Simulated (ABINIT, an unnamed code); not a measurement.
**CaCd2P2 (P-3m1): G0W0 on several meshes in ABINIT**

Aim: the GW shift of CaCd2P2 (P-3m1) against the k mesh.

Calculated with ABINIT 10.8.3; LDA and many-body steps on it, plane waves.

**1. Set-up**

Symmetry: P-3m1, No. 164, trigonal system. Conventional cell: a = 4.277 Å, b = 4.277 Å, c = 7.031 Å, α = 90.00°, β = 90.00°, γ = 120.00°. Nearest to Ca lie 6 P at 2.99 Å. Nearest to Cd lie 4 P at 2.62 to 2.79 Å. P has 4 Cd at 2.62 to 2.79 Å and 3 Ca at 2.99 Å nearest. Farther neighbours are not listed.

The cell and positions come from the Crystallography Open Database and are kept as given unless a step says otherwise.

**2. Empty states on the mesh, 3×3×2 mesh, 398 bands**

This step: ABINIT 10.8.3; DFT, LDA, plane waves, norm-conserving pseudopotentials.

The sums over transitions need many empty states on a uniform mesh; this step solves for them.

Input file run.abi:

```
acell 3*1.0 Angstrom
rprim 
  4.277000000008 -0.000000000002 0.000000000000
  -2.138500000002 3.703990651994 0.000000000000
  0.000000000000 0.000000000000 7.031000000000
ntypat 3
znucl 20 48 15
natom 5
typat 1 2 2 3 3
xred 
  0.000000000000 0.000000000000 0.000000000000
  0.333333333333 0.666666666667 0.636900000000
  0.666666666667 0.333333333333 0.363100000000
  0.333333333333 0.666666666667 0.240500000000
  0.666666666667 0.333333333333 0.759500000000
pp_dirpath "pseudos"
pseudos "Ca.upf, Cd.upf, P.upf"
ecut 47
ngkpt 3 3 2
nshiftk 1
shiftk 0 0 0
kptopt 1
chksymbreak 0
iscf -2
irdden 1
istwfk *1
nband 398
nbdbuf 36
tolwfr 1e-09
nstep 60
prtvol 0
indata_prefix "in"
outdata_prefix "out"
tmpdata_prefix "tmp"
```

Command:

```sh
$ OMP_NUM_THREADS=1 mpirun -n 8 abinit run.abi > log
```

Numbers of over 12 decimals in the logs are rounded to 6 here.

Output:

```text
.Version 10.8.3 of ABINIT. v10.8.2 released Aug 2026.

 Symmetries : space group P-3 m 1 (#164); Bravais hP (primitive hexag.)
[... echo of the input left out ...]
== DATASET  1 ==================================================================
-   mpi_nproc: 8, omp_nthreads: 1 (-1 if OMP is not activated)
-    --> not optimal distribution: autoparal keyword recommended in input file <--

--- !DatasetInfo
iteration_state: {dtset: 1, }
dimensions: {natom: 5, nkpt: 6, mband: 398, nsppol: 1, nspinor: 1, nspden: 1, mpw: 11634, }
cutoff_energies: {ecut:  47.0, pawecutdg:  -1.0, }
[...]
4.39512    4.39519    4.39519    4.41165    4.42207    4.42900    4.42900    4.45349
   4.45349    4.48501    4.48701    4.49420    4.49424    4.50401    4.50414    4.51540
   4.52419    4.54705    4.54735    4.54763    4.55384    4.56275
 prteigrs : prtvol=0 or 1, do not print more k-points.

== END DATASET(S) ==============================================================
================================================================================

 -outvars: echo values of variables after computation  --------
            nband         398
             nkpt           6
          spgroup         164
 [... the other variables as echoed above ...]

 Calculation completed.
```

Wall time 6.5 min (8 MPI ranks of Arm Neoverse V2, shared host); peak memory 1.2 GiB.

This step gave:

| Quantity | Value |
| --- | --- |
| gap | 0.6846 eV |
| k of the valence top | 0, 0, 0 |
| k of the conduction bottom | 0, 0, 0 |
| least direct gap | 0.6846 eV |
| k points computed | 6 |
| lowest point of the top converged band, above the valence top | 107.6423 eV |

On this mesh the gap is 0.685 eV.

The density comes from a self-consistent run that is not shown.

**3. Screening, 3×3×2 mesh, 165 bands, screening to 141.5 eV**

The RPA dielectric matrix is built and inverted for each q.

This step: RPA screening on LDA, plane waves, norm-conserving pseudopotentials.

run.abi, as its differences from that of step 2:

```diff
@@ -23,10 +23,11 @@
 chksymbreak 0
-iscf -2
-irdden 1
 istwfk *1
-nband 398
-nbdbuf 36
-tolwfr 1e-09
-nstep 60
-prtvol 0
+occopt 1
+irdwfk 1
+optdriver 3
+nband 165
+ecuteps 5.2
+inclvkb 2
+awtr 1
+symchi 1
 indata_prefix "in"
```

Output:

```text
.Version 10.8.3 of ABINIT. v10.8.2 released Aug 2026.

 Symmetries : space group P-3 m 1 (#164); Bravais hP (primitive hexag.)
[... echo of the input left out ...]
== DATASET  1 ==================================================================
-   mpi_nproc: 8, omp_nthreads: 1 (-1 if OMP is not activated)

--- !DatasetInfo
iteration_state: {dtset: 1, }
dimensions: {natom: 5, nkpt: 6, mband: 165, nsppol: 1, nspinor: 1, nspden: 1, mpw: 11634, }
cutoff_energies: {ecut:  47.0, pawecutdg:  -1.0, }
electrons: {nelect:   6.00000000E+01, charge:   0.00000000E+00, occopt:   1.00000000E+00, tsmear:   1.00000000E-02, }

 SCREENING: Calculation of the susceptibility and dielectric matrices

 Based on a program developped by R.W. Godby, V. Olevano, G. Onida, and L. Reining.
 Incorporated in ABINIT by V. Olevano, G.-M. Rignanese, and M. Torrent.
.Using double precision arithmetic ; gwpc =  8

[... cell and pseudopotentials left out ...]
--------------------------------------------------------------------------------

 ==== K-mesh for the wavefunctions ====
 Number of points in the irreducible wedge :     6
[... list of points left out ...]
 Together with 12 symmetry operations and time-reversal symmetry
 yields    18 points in the full Brillouin Zone.

 ==== Q-mesh for the screening function ====
 Number of points in the irreducible wedge :     6
[... list of points left out ...]
 Together with 12 symmetry operations and time-reversal symmetry
 yields    18 points in the full Brillouin Zone.

 setmesh: FFT mesh size selected  =    30x   30x   60
          total number of points  =        54000

 vcoul_init : cutoff-mode = AUXILIARY_FUNCTION
 q-points for optical limit:   1
     1)      0.000010    0.000020    0.000030

- screening: taking advantage of time-reversal symmetry
- Maximum band index for partially occupied states nbvw = 30
- Remaining bands to be divided among processors   nbcw = 135
- Number of bands treated by each node ~16

 Number of electrons calculated from density =   60.0000; Expected =   60.0000
 average of density, n =  0.079823
 r_s =    1.4408
 omega_plasma =   27.2533 [eV]

 calculating chi0 at frequencies [eV] :
  1    0.000000E+00    0.000000E+00
  2    0.000000E+00    2.725334E+01

--------------------------------------------------------------------------------
  q-point number  1        q = ( 0.000000, 0.000000, 0.000000) [r.l.u.]
--------------------------------------------------------------------------------
[... chi0 elements left out ...]
 For q-point:  0.000010 0.000020 0.000030
  dielectric constant =  50.4308
  dielectric constant without local fields =  54.3437

  Average fulfillment of the sum rule on Im[epsilon] for q-point    1 :     56.89  [%]
[... wings left out ...]
  q-point number  2        q = ( 0.333333, 0.000000, 0.000000) [r.l.u.]
--------------------------------------------------------------------------------
[... chi0 elements left out ...]
  Average fulfillment of the sum rule on Im[epsilon] for q-point    2 :     61.16  [%]

 [... 4 further q-points ...]
```

Run time: 58 s. Hardware: 8 MPI ranks; peak memory 3.4 GiB.

Numbers from this step:

```yaml
eps_infinity_with_local_fields_on_this_mesh_along_the_program_s_q_direction: 50.43
the_same_without_local_fields: 54.34
plasma_frequency: 27.25 eV
plane_waves_in_the_screening_matrix: 391
```

Local fields lower ε∞ by 7 %. On a Γ-centred mesh this coarse the value itself is usually too large, while a short band sum pulls it down.

**4. 3×3×2**

The self-energy is evaluated for the states that the input lists, and the levels follow from it, in one-shot runs by the linearised quasiparticle equation.

This step: G0W0 on LDA, plane waves, norm-conserving pseudopotentials.

run.abi, as its differences from that of step 3:

```diff
@@ -26,8 +26,15 @@
 irdwfk 1
-optdriver 3
+optdriver 4
 nband 165
+gwcalctyp 0
+ecutsigx 47
+symsigma 1
+nkptgw 1
+kptgw 
+  0.0000000000 0.0000000000 0.0000000000
+bdgw 
+  29 32
 ecuteps 5.2
-inclvkb 2
-awtr 1
-symchi 1
+irdscr 1
+ppmodel 1
 indata_prefix "in"
```

Output:

```text
.Version 10.8.3 of ABINIT. v10.8.2 released Aug 2026.

 Symmetries : space group P-3 m 1 (#164); Bravais hP (primitive hexag.)
[... echo of the input left out ...]
== DATASET  1 ==================================================================
-   mpi_nproc: 8, omp_nthreads: 1 (-1 if OMP is not activated)

--- !DatasetInfo
iteration_state: {dtset: 1, }
dimensions: {natom: 5, nkpt: 6, mband: 165, nsppol: 1, nspinor: 1, nspden: 1, mpw: 11634, }
cutoff_energies: {ecut:  47.0, pawecutdg:  -1.0, }
electrons: {nelect:   6.00000000E+01, charge:   0.00000000E+00, occopt:   1.00000000E+00, tsmear:   1.00000000E-02, }

 SIGMA: Calculation of the GW corrections

 Based on a program developped by R.W. Godby, V. Olevano, G. Onida, and L. Reining.
 Incorporated in ABINIT by V. Olevano, G.-M. Rignanese, and M. Torrent.
.Using double precision arithmetic ; gwpc =  8

[... cell and pseudopotentials left out ...]
--------------------------------------------------------------------------------

 ==== K-mesh for the wavefunctions ====
 Number of points in the irreducible wedge :     6
[... list of points left out ...]
 Together with 12 symmetry operations and time-reversal symmetry
 yields    18 points in the full Brillouin Zone.

 ==== Q-mesh for screening function ====
 Number of points in the irreducible wedge :     6
[... list of points left out ...]
 Together with 12 symmetry operations and time-reversal symmetry
 yields    18 points in the full Brillouin Zone.

 vcoul_init : cutoff-mode = AUXILIARY_FUNCTION
 q-points for optical limit:   1
     1)      0.000010    0.000020    0.000030
 setmesh: FFT mesh size selected  =    45x   45x   81
          total number of points  =       164025

 Number of electrons calculated from density =   60.0000; Expected =   60.0000
 average of density, n =  0.079823
 r_s =    1.4408
 omega_plasma =   27.2533 [eV]

 === KS Band Gaps ===
  >>>> For spin  1
   Minimum direct gap =   0.6845 [eV], located at k-point      :   0.0000  0.0000  0.0000
   Fundamental gap    =   0.6845 [eV], Top of valence bands at :   0.0000  0.0000  0.0000
                                       Bottom of conduction at :   0.0000  0.0000  0.0000
 SIGMA fundamental parameters:
 PLASMON POLE MODEL  1
 number of plane-waves for SigmaX                11585
 number of plane-waves for SigmaC and W            391
 number of plane-waves for wavefunctions         11585
 number of bands                                   165
 number of independent spin polarizations            1
 number of spinorial components                      1
 number of k-points in IBZ                           6
 number of q-points in IBZ                           6
 number of symmetry operations                      12
 number of k-points in BZ                           18
 number of q-points in BZ                           18
 number of frequencies for dSigma/dE                 9
 frequency step for dSigma/dE [eV]                0.25
 number of omega for Sigma on real axis              0
 max omega for Sigma on real axis  [eV]           0.00
 zcut for avoiding poles [eV]                     0.10

 EPSILON^-1 parameters (SCR file):
 dimension of the eps^-1 matrix on file            391
 dimension of the eps^-1 matrix used               391
 number of plane-waves for wavefunctions         11585
 number of bands                                   165
 number of q-points in IBZ                           6
 number of frequencies                               2
 number of real frequencies                          1
 number of imag frequencies                          1

 matrix elements of self-energy operator (all in [eV])

 Perturbative Calculation

--- !SelfEnergy_ee
iteration_state: {dtset: 1, }
kpoint     : [   0.000,    0.000,    0.000, ]
spin       : 1
KS_gap     :    0.685
QP_gap     :    1.385
Delta_QP_KS:    0.701
data: !SigmaeeData |
     Band     E0 <VxcDFT>   SigX SigC(E0)      Z dSigC/dE  Sig(E)    E-E0       E
       29   6.895 -13.235 -15.046   1.439   0.779  -0.283 -13.525  -0.289   6.606
       30   6.895 -13.235 -15.046   1.439   0.779  -0.283 -13.525  -0.289   6.606
       31   7.580 -11.052  -6.623  -3.910   0.794  -0.260 -10.641   0.411   7.991
       32   7.875 -12.604  -8.191  -3.658   0.794  -0.260 -12.004   0.600   8.476

== END DATASET(S) ==============================================================
================================================================================

 -outvars: echo values of variables after computation  --------
           etotal      0.0000000000E+00
            nband         165
             nkpt           6
          spgroup         164
 [... the other variables as echoed above ...]

 Calculation completed.
```

Elapsed: 7.2 s, on 8 MPI ranks; peak memory 2.2 GiB.

This step gave:

```yaml
g0w0_gap_on_the_points_computed: 1.385 eV
starting_gap_on_the_mesh: 0.6846 eV
k_of_the_valence_top: 0, 0, 0
k_of_the_conduction_bottom: 0, 0, 0
z_at_the_valence_top: 0.779
z_at_the_conduction_bottom: 0.794
least_direct_g0w0_gap_on_the_computed_points: 1.385 eV
```

The gap on the mesh goes from 0.68 eV to 1.38 eV, a correction of +0.70 eV.

**5. Empty states on the mesh, 6×6×4 mesh, 181 bands**

This step: DFT, LDA, plane waves, norm-conserving pseudopotentials.

run.abi, as its differences from that of step 4:

```diff
@@ -18,3 +18,3 @@
 ecut 47
-ngkpt 3 3 2
+ngkpt 6 6 4
 nshiftk 1
@@ -23,18 +23,10 @@
 chksymbreak 0
+iscf -2
+irdden 1
 istwfk *1
-occopt 1
-irdwfk 1
-optdriver 4
-nband 165
-gwcalctyp 0
-ecutsigx 47
-symsigma 1
-nkptgw 1
-kptgw 
-  0.0000000000 0.0000000000 0.0000000000
-bdgw 
-  29 32
-ecuteps 5.2
-irdscr 1
-ppmodel 1
+nband 181
+nbdbuf 16
+tolwfr 1e-09
+nstep 60
+prtvol 0
 indata_prefix "in"
```

Output:

```text
.Version 10.8.3 of ABINIT. v10.8.2 released Aug 2026.

 Symmetries : space group P-3 m 1 (#164); Bravais hP (primitive hexag.)
[... echo of the input left out ...]
== DATASET  1 ==================================================================
-   mpi_nproc: 8, omp_nthreads: 1 (-1 if OMP is not activated)

--- !DatasetInfo
iteration_state: {dtset: 1, }
dimensions: {natom: 5, nkpt: 24, mband: 181, nsppol: 1, nspinor: 1, nspden: 1, mpw: 11634, }
cutoff_energies: {ecut:  47.0, pawecutdg:  -1.0, }
[...]
2.29665    2.32741    2.36149    2.36591    2.37200    2.37457    2.37457    2.37983
   2.37983    2.39424    2.41864    2.42943    2.42943    2.45914    2.46176    2.46176
   2.49868    2.49870    2.52758    2.52845    2.54199
 prteigrs : prtvol=0 or 1, do not print more k-points.

== END DATASET(S) ==============================================================
================================================================================

 -outvars: echo values of variables after computation  --------
            nband         181
             nkpt          24
          spgroup         164
 [... the other variables as echoed above ...]

 Calculation completed.
```

Run time: 6 min. Hardware: 8 MPI ranks; peak memory 1.7 GiB; 48 min of CPU time.

Numbers from this step:

```yaml
gap: 0.6846 eV
k_of_the_valence_top: 0, 0, 0
k_of_the_conduction_bottom: 0, 0, 0
least_direct_gap: 0.6846 eV
k_points_computed: 24
lowest_point_of_the_top_converged_band_above_the_valence_top: 55.6010 eV
```

On this mesh the gap is 0.685 eV.

(Part 1 of 2 ends here.)

[Paths, hosts, dates, memory and timing lines, banners, echoed tables and standing remarks are left out of the program output.]

[Logs are printed without paths, hosts, clocks, repeated set-up lines and the standing remarks that a program may print on its own settings, such as how far it seeks lower states.]

[Runs of the session that timed out or met a known fault of the program may be left out.]

[Hosts, paths, dates, database ids (printed as entryN), source tags and the programs' standing remarks are cut or masked in the printed files.]

[G0W0 gaps are taken among the corrected bands and points alone; a level outside them can change the order at an edge.]

[Where the unnamed code stands beside ABINIT at settings called matched, ABINIT's density can come from a denser mesh and the files from another edition; pairs whose starting gaps differed by over 0.03 eV were left out, so agreement reads better than it is.]
